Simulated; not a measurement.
## Sn_i (4-fold void) (+3) in a 72-atom cell of SnO2 (P4_2/mnm)

How does the lattice of SnO2 (P4_2/mnm) respond to Sn_i (4-fold void) at charge +3, and which states lie at the filling edge? The model is a cell of 72 host atoms with 1 Sn put in.

Program: an electronic-structure code. Level of theory: plane-wave PAW DFT, PBEsol; relaxation and single points of a defect supercell at fixed charge in a uniform background. Results are calculated unless marked as measured.

### 1. Starting point

The cell holds 73 atoms: 25 Sn and 48 O. Cell: a = 9.537 Å, b = 9.538 Å, c = 9.634 Å, α = 90.0°, β = 90.0°, γ = 90.0°. It derives from SnO2 (space group P4_2/mnm). Nearest the centre at fractional (0.250, 0.000, 0.727): Sn73 at 0.00 Å, O15 at 1.82 Å, O36 at 1.82 Å, O35 at 2.01 Å, O16 at 2.01 Å, Sn14 at 2.45 Å, Sn50 at 2.45 Å, Sn31 at 2.60 Å. The cell carries charge +3.

Coordinates:

```xyz
73
Lattice="9.5366 0.0000 0.0000 0.0000 9.5379 0.0000 0.0000 0.0000 9.6341" Properties=species:S:1:pos:R:3 pbc="T T T"
Sn    2.3841    2.3845    1.6057
Sn    0.0000    0.0000    0.0000
O     1.4603    1.4609    0.0000
O     3.8444    0.9235    1.6057
O     0.9239    3.8454    1.6057
O     3.3080    3.3080    0.0000
Sn    2.3841    2.3845    4.8171
Sn    0.0000    0.0000    3.2114
O     1.4603    1.4609    3.2114
O     3.8444    0.9235    4.8171
O     0.9239    3.8454    4.8171
O     3.3080    3.3080    3.2114
Sn    2.3841    2.3845    8.0284
Sn    0.0000    0.0000    6.4228
O     1.4603    1.4609    6.4228
O     3.8444    0.9235    8.0284
O     0.9239    3.8454    8.0284
O     3.3080    3.3080    6.4228
Sn    2.3841    7.1534    1.6057
Sn    0.0000    4.7689    0.0000
O     1.4603    6.2299    0.0000
O     3.8444    5.6925    1.6057
O     0.9239    8.6143    1.6057
O     3.3080    8.0770    0.0000
Sn    2.3841    7.1534    4.8171
Sn    0.0000    4.7689    3.2114
O     1.4603    6.2299    3.2114
O     3.8444    5.6925    4.8171
O     0.9239    8.6143    4.8171
O     3.3080    8.0770    3.2114
Sn    2.3841    7.1534    8.0284
Sn    0.0000    4.7689    6.4228
O     1.4603    6.2299    6.4228
O     3.8444    5.6925    8.0284
O     0.9239    8.6143    8.0284
O     3.3080    8.0770    6.4228
Sn    7.1524    2.3845    1.6057
Sn    4.7683    0.0000    0.0000
O     6.2286    1.4609    0.0000
O     8.6127    0.9235    1.6057
O     5.6921    3.8454    1.6057
O     8.0763    3.3080    0.0000
Sn    7.1524    2.3845    4.8171
Sn    4.7683    0.0000    3.2114
O     6.2286    1.4609    3.2114
O     8.6127    0.9235    4.8171
O     5.6921    3.8454    4.8171
O     8.0763    3.3080    3.2114
Sn    7.1524    2.3845    8.0284
Sn    4.7683    0.0000    6.4228
O     6.2286    1.4609    6.4228
O     8.6127    0.9235    8.0284
O     5.6921    3.8454    8.0284
O     8.0763    3.3080    6.4228
Sn    7.1524    7.1534    1.6057
Sn    4.7683    4.7689    0.0000
O     6.2286    6.2299    0.0000
O     8.6127    5.6925    1.6057
O     5.6921    8.6143    1.6057
O     8.0763    8.0770    0.0000
Sn    7.1524    7.1534    4.8171
Sn    4.7683    4.7689    3.2114
O     6.2286    6.2299    3.2114
O     8.6127    5.6925    4.8171
O     5.6921    8.6143    4.8171
O     8.0763    8.0770    3.2114
Sn    7.1524    7.1534    8.0284
Sn    4.7683    4.7689    6.4228
O     6.2286    6.2299    6.4228
O     8.6127    5.6925    8.0284
O     5.6921    8.6143    8.0284
O     8.0763    8.0770    6.4228
Sn    2.3841    0.0000    7.0045
```

The host's dielectric constants go in as inputs: (4.60, 4.60, 4.91) for the electrons alone, (13.48, 13.48, 10.41) with the ions, from a response run on this crystal (DFPT, PBEsol) at that run's own cell.

The cell's shortest repeat is 9.5 Å.

The total moment is held at 1 μB.

### 2. Geometry, PBEsol

Each atom starts 0.05 Å or so off its site in a random direction: a symmetric start keeps its symmetry, and would miss off-centre moves and Jahn–Teller distortions. Forces are taken at one point at (¼, ¼, ¼). The cell holds 3 electrons fewer than the neutral one, with a uniform background that keeps it neutral on the whole. The electron count is odd, so at least one spin is unpaired; this run locks the moment at 1 μB.

Input file qp3_M1.relax/input.yaml:

```yaml
crystal:
  lattice:
    - [4.76829321, 0.0, 0.0]
    - [0.0, 4.76893569, 0.0]
    - [0.0, 0.0, 3.21137958]
  atoms:
    - { symbol: Sn, position: [0.5, 0.5, 0.5] }
    - { symbol: Sn, position: [0.0, 0.0, 0.0] }
    - { symbol: O, position: [0.3062512, 0.30634092, 0.0] }
    - { symbol: O, position: [0.8062512, 0.19365908, 0.5] }
    - { symbol: O, position: [0.1937488, 0.80634092, 0.5] }
    - { symbol: O, position: [0.6937488, 0.69365908, 0.0] }
  supercell: [2, 2, 3]
  defects: [{ interstitial: { symbol: Sn, position: [0.25, 0.0, 0.727055] } }]
total_charge: 3
basis:
  ecutwfc: 420
  xc_grid: 2
hamiltonian:
  xc: pbesol
  pseudopotentials: { kind: paw, paw: { folder: soft_1 }, xc_functional: pbe }
kpoints:
  mp_grid: { grid: [1, 1, 1], shift: [0.25, 0.25, 0.25] }
magnetization:
  spin_polarized: true
  initial_magnetization: 1
  spin_locking: { lock_magnetization: hard }
scf:
  occupations: { method: fixed }
  max_iter: 60
output:
  forces: true
  charged_corrections: { epsilon: [4.6, 4.6, 4.91], static_epsilon: [13.48, 13.48, 10.41] }
relax:
  f_tol: 0.02
  max_steps: 80
  random_displacement: { amplitude: 0.05, seed: 3764 }
checkpoint:
  write: "../qp3_M1.relax.run"
  compress: false
  write_wavefunctions: true
  write_every: 100000
```

Run with:

```bash
dft run input.yaml --threads 4 --pin off --max-ram 15073MiB --backend cpu --events-out ev --progress --plain --runs-dir out
```

Numbers of over 12 decimals in the logs are rounded to 6 here.

Log:

```text
[... repeated set-up lines and file paths are left out, and long positions are rounded to six places ...]
Engine: dft, aarch64-unknown-linux-gnu
Pseudopotentials: kind: paw
Pseudopotential: Sn, paw, valence charge 14, recommended cutoff 420 eV (normal), soft_1/Sn.paw
Pseudopotential: O, paw, valence charge 6, recommended cutoff 420 eV (normal), soft_1/O.paw
Functional definition: PBEsol
  exchange = pbesol_x
  correlation = pbesol_c
Crystal: 73 atoms, lattice volume = 876.309 Å³
Basis set: ecut = 420 eV, 17113 PW (Γ), exchange–correlation on 128×128×144 points (8 copies of the dense FFT grid, shifted against one another)
Bands: 391, of which v1, the nominal top of the filled ones, is band 318 counted from 1 (317 counted from 0)
Symmetry: 1 space group operations
k-points: 1
Non-local potential: Sn, projectors of the file, l = 0: 2, l = 1: 2, l = 2: 2, l = 3: 1
Non-local potential: O, projectors of the file, l = 0: 2, l = 1: 2, l = 2: 1
PAW form: soft (Blöchl's): semilocal exchange-correlation on the pseudo side does not see the compensation charge
PAW frozen core: Sn, regenerated for the run's functional, and the local potential with it (the file was generated under x = pbe(κ = 0.804, μ = 0.219515), c = pbe(β = 0.066725))
PAW frozen core: O, regenerated for the run's functional, and the local potential with it (the file was generated under x = pbe(κ = 0.804, μ = 0.219515), c = pbe(β = 0.066725))
PAW one-centre angular grid: Sn, 590 points (default); XC on 64 Gauss nodes
PAW one-centre angular grid: O, 110 points (default); XC on 64 Gauss nodes
Initial density: superposition of atomic densities (chi_scale 0.1, normalization cell, long waves kept (reshape's long-wave potential 0.44 eV rms))
Starting moments: Σ|m| = 1 μB on 73 of 73 sites
Initial wavefunctions: pseudopotential atomic-orbital guess
Functional: x = pbesol(κ = 0.804, μ = 0.123457), c = pbesol(β = 0.046)
SCF iter   1: F=—  HF=-175698.949494 eV  |F-HF|=—  |Δ(HF+E_count)|=         —  Δρ=3.82e-2 (↑3.78e-2 ↓3.82e-2)  dr2=3.84e1  dr2_m=8.68e-2  M=1.000 μB ∫|m|=1.025 μB  β_m=0.30  ethr=3.10e-3  ⟨swp⟩=5.0  Hψ=2564  notcnv=0  defer=142
preconditioner: auto → Resta (q_TF=auto, 2.586 Å⁻¹)  ε∞=3.5  [insulator: Δε(μ)=0.681 eV  Ē_g=19.964 eV  n_scr=250 (ndim 8)  ℏωp=31.6 eV  f_vac=0.000  ε∞_Penn≈3.5]
spin=Collinear: Resta preconditioning applied to the charge; magnetization (m = ρ↑ − ρ↓) channel mixes plain (no charge-response kernel on spin).
SCF iter   2: F=—  HF=-175692.211015 eV  |F-HF|=—  |Δ(HF+E_count)|=    6.74e0  Δρ=2.50e-2 (↑2.46e-2 ↓2.50e-2)  dr2=1.52e1  dr2_m=4.38e-2  M=1.000 μB ∫|m|=1.025 μB  β_m=0.53  ethr=3.10e-3  ⟨swp⟩=3.0  Hψ=1489  notcnv=0  defer=141
SCF iter   3: F=—  HF=-175688.375298 eV  |F-HF|=—  |Δ(HF+E_count)|=    3.84e0  Δρ=6.27e-3 (↑6.04e-3 ↓6.27e-3)  dr2=1.06e0  dr2_m=2.34e-3  M=1.000 μB ∫|m|=1.037 μB  β_m=0.61  ethr=2.39e-3  ⟨swp⟩=2.0  Hψ=1279  notcnv=0  defer=141
SCF iter   4: F=—  HF=-175688.245015 eV  |F-HF|=—  |Δ(HF+E_count)|=   1.30e-1  Δρ=1.74e-3 (↑1.74e-3 ↓1.70e-3)  dr2=8.22e-2  dr2_m=1.49e-4  M=1.000 μB ∫|m|=1.048 μB  β_m=0.66  ethr=1.68e-4  ⟨swp⟩=3.0  Hψ=1211  notcnv=0  defer=143
SCF iter   5: F=—  HF=-175688.266905 eV  |F-HF|=—  |Δ(HF+E_count)|=   2.19e-2  Δρ=8.90e-4 (↑8.89e-4 ↓8.90e-4)  dr2=2.26e-2  dr2_m=2.09e-5  M=1.000 μB ∫|m|=1.048 μB  β_m=0.63  ethr=1.30e-5  ⟨swp⟩=3.0  Hψ=1280  notcnv=0  defer=143
SCF iter   6: F=—  HF=-175688.268559 eV  |F-HF|=—  |Δ(HF+E_count)|=   1.65e-3  Δρ=3.18e-4 (↑3.09e-4 ↓3.18e-4)  dr2=2.71e-3  dr2_m=3.36e-6  M=1.000 μB ∫|m|=1.049 μB  β_m=0.76  ethr=3.56e-6  ⟨swp⟩=3.0  Hψ=1378  notcnv=0  defer=143
SCF iter   7: F=—  HF=-175688.271672 eV  |F-HF|=—  |Δ(HF+E_count)|=   3.11e-3  Δρ=1.58e-4 (↑1.58e-4 ↓1.53e-4)  dr2=7.04e-4  dr2_m=7.37e-7  M=1.000 μB ∫|m|=1.048 μB  β_m=0.65  ethr=4.26e-7  ⟨swp⟩=2.0  Hψ=1095  notcnv=0  defer=143
SCF iter   8: F=—  HF=-175688.271623 eV  |F-HF|=—  |Δ(HF+E_count)|=   4.88e-5  Δρ=3.26e-5 (↑3.24e-5 ↓3.26e-5)  dr2=3.03e-5  dr2_m=5.94e-8  M=1.000 μB ∫|m|=1.048 μB  β_m=0.75  ethr=1.11e-7  ⟨swp⟩=2.0  Hψ=1022  notcnv=0  defer=143
SCF iter   9: F=-175688.271646 eV  HF=-175688.271649 eV  |F-HF|=3.21e-6  |Δ(HF+E_count)|=   2.66e-5  Δρ=1.72e-5 (↑1.72e-5 ↓1.72e-5)  dr2=9.05e-6  dr2_m=5.44e-9  M=1.000 μB ∫|m|=1.048 μB  ethr=1.57e-9  ⟨swp⟩=4.0  Hψ=2244  notcnv=0
SCF 1 converged in 9 iterations: F = -175688.271646 eV  dr2 = 9.05e-6
  greatest PAW one-centre occupation: 0.997 electrons in one spin orbital (limit 2), on the Sn atom at site 12 (counted from 0), in its partial waves of l = 2
relax step   1: F+E_penalty+E_count = -175688.27164626 eV  Δ(F+E_penalty+E_count) = +0.000e0 eV  max|allowed force component| = 1.169e1 eV/Å  Δτ_max = 0.0000 Å  (9 SCF iters, dr2 threshold 1.00e-5 eV, accepted)
[... the SCF cycles and remarks between the steps are left out from here to the last step ...]
relax step   2: F+E_penalty+E_count = -175695.75656703 eV  Δ(F+E_penalty+E_count) = -7.485e0 eV  max|allowed force component| = 4.093e0 eV/Å  Δτ_max = 0.1948 Å  (7 SCF iters, dr2 threshold 1.00e-4 eV, accepted)
relax step   3: F+E_penalty+E_count = -175698.30472161 eV  Δ(F+E_penalty+E_count) = -2.548e0 eV  max|allowed force component| = 6.866e-1 eV/Å  Δτ_max = 0.1956 Å  (7 SCF iters, dr2 threshold 1.00e-4 eV, accepted)
relax step   4: F+E_penalty+E_count = -175698.89144203 eV  Δ(F+E_penalty+E_count) = -5.867e-1 eV  max|allowed force component| = 1.031e0 eV/Å  Δτ_max = 0.2000 Å  (7 SCF iters, dr2 threshold 2.95e-5 eV, accepted)
relax step   5: F+E_penalty+E_count = -175699.16503622 eV  Δ(F+E_penalty+E_count) = -2.736e-1 eV  max|allowed force component| = 4.935e-1 eV/Å  Δτ_max = 0.2000 Å  (6 SCF iters, dr2 threshold 6.65e-5 eV, accepted)
relax step   6: F+E_penalty+E_count = -175699.21547818 eV  Δ(F+E_penalty+E_count) = -5.044e-2 eV  max|allowed force component| = 2.107e-2 eV/Å  Δτ_max = 0.1143 Å  (6 SCF iters, dr2 threshold 5.57e-5 eV, accepted)
relax step   7: F+E_penalty+E_count = -175699.21548816 eV  Δ(F+E_penalty+E_count) = -9.978e-6 eV  max|allowed force component| = 2.104e-2 eV/Å  Δτ_max = 0.0000 Å  (5 SCF iters, accepted)
SCF iter   1: F=—  HF=-175699.214866 eV  |F-HF|=—  |Δ(HF+E_count)|=         —  Δρ=3.54e-4 (↑3.53e-4 ↓3.54e-4)  dr2=1.39e-3  dr2_m=9.66e-7  M=1.000 μB ∫|m|=1.037 μB  β_m=0.30  ethr=4.76e-6  ⟨swp⟩=5.0  Hψ=1499  notcnv=0  defer=143
SCF iter   2: F=—  HF=-175699.214733 eV  |F-HF|=—  |Δ(HF+E_count)|=   1.33e-4  Δρ=2.48e-4 (↑2.48e-4 ↓2.48e-4)  dr2=7.18e-4  dr2_m=5.19e-7  M=1.000 μB ∫|m|=1.037 μB  β_m=0.65  ethr=2.19e-7  ⟨swp⟩=2.0  Hψ=852  notcnv=0  defer=143
SCF iter   3: F=—  HF=-175699.214619 eV  |F-HF|=—  |Δ(HF+E_count)|=   1.14e-4  Δρ=3.57e-5 (↑3.57e-5 ↓3.55e-5)  dr2=3.62e-5  dr2_m=8.25e-9  M=1.000 μB ∫|m|=1.037 μB  β_m=0.71  ethr=1.13e-7  ⟨swp⟩=2.0  Hψ=1162  notcnv=0  defer=139
SCF iter   4: F=—  HF=-175699.215979 eV  |F-HF|=—  |Δ(HF+E_count)|=   1.36e-3  Δρ=2.06e-5 (↑2.03e-5 ↓2.06e-5)  dr2=1.29e-5  dr2_m=2.25e-9  M=1.000 μB ∫|m|=1.037 μB  β_m=0.70  ethr=5.70e-9  ⟨swp⟩=2.0  Hψ=1278  notcnv=0  defer=139
SCF iter   5: F=—  HF=-175699.215978 eV  |F-HF|=—  |Δ(HF+E_count)|=   1.27e-6  Δρ=5.75e-6 (↑5.60e-6 ↓5.75e-6)  dr2=1.18e-6  dr2_m=5.61e-10  M=1.000 μB ∫|m|=1.037 μB  β_m=0.69  ethr=2.03e-9  ⟨swp⟩=2.0  Hψ=1278  notcnv=0  defer=139
SCF iter   6: F=—  HF=-175699.215978 eV  |F-HF|=—  |Δ(HF+E_count)|=   2.59e-8  Δρ=2.98e-6 (↑2.89e-6 ↓2.98e-6)  dr2=2.90e-7  dr2_m=1.37e-10  M=1.000 μB ∫|m|=1.037 μB  β_m=0.71  ethr=1.86e-10  ⟨swp⟩=2.0  Hψ=1026  notcnv=0  defer=139
SCF iter   7: F=-175699.215978 eV  HF=-175699.215978 eV  |F-HF|=7.01e-9  |Δ(HF+E_count)|=   1.86e-8  Δρ=1.43e-6 (↑1.43e-6 ↓1.42e-6)  dr2=5.91e-8  dr2_m=3.53e-11  M=1.000 μB ∫|m|=1.037 μB  ethr=1.57e-11  ⟨swp⟩=4.0  Hψ=2246  notcnv=0
SCF 8 converged in 7 iterations: F = -175699.215978 eV  dr2 = 5.91e-8
relax step   8: F+E_penalty+E_count = -175699.21597760 eV  Δ(F+E_penalty+E_count) = -4.894e-4 eV  max|allowed force component| = 7.667e-3 eV/Å  Δτ_max = 0.0063 Å  (7 SCF iters, accepted)
NSCF: frozen V_eff on 1 k-points
the band table was solved once a step of the walk had ended and its energy, with any forces and stress, was formed, with the checks that follow a solve (3375 applications of the Hamiltonian). They found nothing against the state; [...]
SCF converged after 7 iterations
Stability checked in part: among states of this total moment the steps that led to this state did not find it unstable. No probe was made; neither looks for a lower state of another moment (fixed_total_moment; see scf.lower_state_search)
Magnetization: 1.0000 μB (318.0000 up, 317.0000 down)
Absolute magnetization: 1.0240 μB (∫|ρ↑−ρ↓|, with the PAW one-centre terms)
Spin contamination: 0.0001 ħ² per cell (⟨S²⟩ above its minimum at these occupations)
Per-site moments (μB) at R_I (Å): [(0.00568653, 0.846991), (0.00742052, 0.847717), (0.011432, 0.849949), [... 70 left out ...]
Free energy (F): -175699.215978 eV
Harris-Foulkes:  -175699.215978 eV  (|F-HF|=7.01e-9)
Internal energy: -175699.215978 eV  (E = F + TS)
E sigma→0 (E₀):  -175699.215978 eV
Fermi energy:    11.390203 (↑ 11.390203, ↓ 9.410213) eV
--- Per-component energies (eV) ---
  E_band       = -1450.707540
  E_kinetic    = 12334.036311
  E_local      = -38795.338068  (includes V_loc(G=0)·N_el)
  E_nonlocal   = 6212.997219
  E_hartree    = 17716.563630
  E_xc         = -6468.980425
  E_vxc        = -6320.477755  (∫ρ·V_xc dr)
  E_paw        = -115043.243684  (= ΣΔE_a)
  E_vpaw       = -10315.099538  (= ΣTr[D̂ρ^β])
  E_aug_tail   = 0.046122  (compensation charges beyond the density's cutoff)
  E_ewald      = -51664.111891
  E_core_change = 8.814808  (= ΣΔE_core)
  E_smearing   = -0.000000  (= −TS)
  E_closure    = -0.000000  (closes the sum)
  E_deformation_potential = 54.072526  (in the stress; not in F)
  Σ components = -175699.215978   (vs F -175699.215978, Δ=0.00e0)
--- Forces (eV/Å), atoms counted from 1 ---
  atom   1  Sn     0.00025839    -0.00006403     0.00074549
  atom   2  Sn     0.00130579    -0.00065010     0.00017848
  [... 10 atoms left out ...]
  atom  13  Sn     0.00126591    -0.00183812    -0.00114304
  atom  14  Sn     0.00766742     0.00496288     0.00322880
  atom  15  O      0.00104915     0.00134016    -0.00037477
  atom  16  O      0.00041462     0.00020506     0.00091338
  [... 12 atoms left out ...]
  atom  29  O     -0.00015947    -0.00188131     0.00131572
  [... 1 atom left out ...]
  atom  31  Sn    -0.00163446     0.00249399    -0.00087260
  [... 3 atoms left out ...]
  atom  35  O     -0.00074921    -0.00236076     0.00162111
  atom  36  O      0.00013850     0.00035063     0.00211034
  [... 13 atoms left out ...]
  atom  50  Sn    -0.00732340    -0.00408119     0.00209555
  [... 22 atoms left out ...]
  atom  73  Sn     0.00064146    -0.00079861    -0.00175354
  max |Σ_I F_I| component: 2.23e-5 eV/Å
--- Charged-cell corrections in eV (Makov–Payne, q = +3.000 e, ε = [13.480, 13.480, 10.410]) ---
  F (periodic)     = -175699.215978  (uncorrected; the corrections below are reported, never added to it)
  E_corr1          = +1.543112  (monopole, q²α_M/2ε̄L, of the cell on which ε is isotropic)
  F Makov-Payne    = -175697.672866  (F + E_corr1; no measured alignment; for a localised charge, not one spread in a band: unchecked)
  no potential alignment in this run, which stands beside a crystal: run the host's input off dft write-host-input, and read the two finished runs by dft place-levels (neither reads a slab, a wire or a sheet, whose cell leaves a vacuum)
--- Band table (eV) ---
  k-point 0 ↑: bands = ["-12.0984", "-11.7274", "-11.5704", "-11.5213", [... 383 left out ...] "20.1828", "20.2311", "20.2680", "20.3629"]
  k-point 0 ↓: bands = ["-12.0862", "-11.7191", "-11.5585", "-11.5099", [... 383 left out ...] "20.2054", "20.2507", "20.2906", "20.3838"]
--- Relaxed structure (8 steps of the walk, 8 accepted, 0 SCFs on fresh bases) ---
  F+E_penalty+E_count = -175699.21597760 eV   max|allowed force component| = 7.667e-3 eV/Å
  atoms:
    - { symbol: Sn, position: [0.248270, 0.247553, 0.167722] }
    - { symbol: Sn, position: [0.005127, 0.001634, 0.002431] }
    [... 10 atoms left out ...]
    - { symbol: Sn, position: [0.254156, 0.271786, 0.840782] }
    - { symbol: Sn, position: [-0.047302, 0.011565, 0.667766] }
    - { symbol: O, position: [0.135927, 0.173147, 0.667462] }
    - { symbol: O, position: [0.392268, 0.084622, 0.813670] }
    [... 12 atoms left out ...]
    - { symbol: O, position: [0.108832, 0.914680, 0.521862] }
    [... 1 atom left out ...]
    - { symbol: Sn, position: [0.247050, 0.727582, 0.840805] }
    [... 3 atoms left out ...]
    - { symbol: O, position: [0.109024, 0.914811, 0.813752] }
    - { symbol: O, position: [0.365136, 0.826114, 0.668077] }
    [... 13 atoms left out ...]
    - { symbol: Sn, position: [0.548413, -0.012297, 0.667827] }
    [... 22 atoms left out ...]
    - { symbol: Sn, position: [0.250556, -0.000352, 0.667787] }
```

The job ended after 4.1 min (4 threads of Arm Neoverse V2, shared host; peak memory 3.7 GiB).

The steps of the relaxation:

| step | energy less that of the first step (eV) | largest force component (eV/Å) |
| --- | --- | --- |
| 1 | 0.0000 | 11.6949 |
| 2 | -7.4849 | 4.0926 |
| 3 | -10.0331 | 0.6866 |
| 4 | -10.6198 | 1.0314 |
| 5 | -10.8934 | 0.4935 |
| 6 | -10.9438 | 0.0211 |
| 7 | -10.9438 | 0.0210 |
| 8 | -10.9443 | 0.0077 |

The atoms that moved most (Å, from the sites as typed, ahead of the random displacement, the mean shift of all atoms taken out):

| atom | dx | dy | dz | length |
| --- | --- | --- | --- | --- |
| Sn73 | 0.000 | 0.000 | -0.574 | 0.574 |
| Sn50 | 0.457 | -0.114 | 0.008 | 0.471 |
| Sn14 | -0.456 | 0.114 | 0.008 | 0.470 |
| O10 | -0.110 | -0.114 | 0.207 | 0.261 |
| O29 | 0.109 | 0.113 | 0.208 | 0.261 |
| O36 | 0.169 | -0.194 | 0.011 | 0.258 |
| O15 | -0.169 | 0.194 | 0.005 | 0.257 |
| O35 | 0.111 | 0.114 | -0.191 | 0.249 |

The largest force component ends at 0.0077 eV/Å, within the tolerance of 0.02 eV/Å. The energy fell by 10.94 eV, counted from the randomly displaced start.

Neighbours of Sn73 at the end:

| atom | distance (Å) |
| --- | --- |
| O15 | 1.983 |
| O36 | 1.983 |
| O35 | 2.110 |
| O10 | 2.111 |
| O16 | 2.112 |
| O29 | 2.112 |
| Sn14 | 2.843 |
| Sn50 | 2.843 |

(Part 1 of 2 ends here.)

[Logs are printed without paths, hosts, clocks, repeated set-up lines and the standing remarks that a program may print on its own settings, such as how far it seeks lower states.]

[Hosts, paths, dates, database ids (printed as entryN), source tags and the programs' standing remarks are cut or masked in the printed files.]

[A defect's name tells the site on which it was built; relaxed atoms can leave that site.]

[For some hosts the program warned that the k-mesh of the response run may be too coarse for force constants and the static dielectric constant; such warnings are not shown here.]
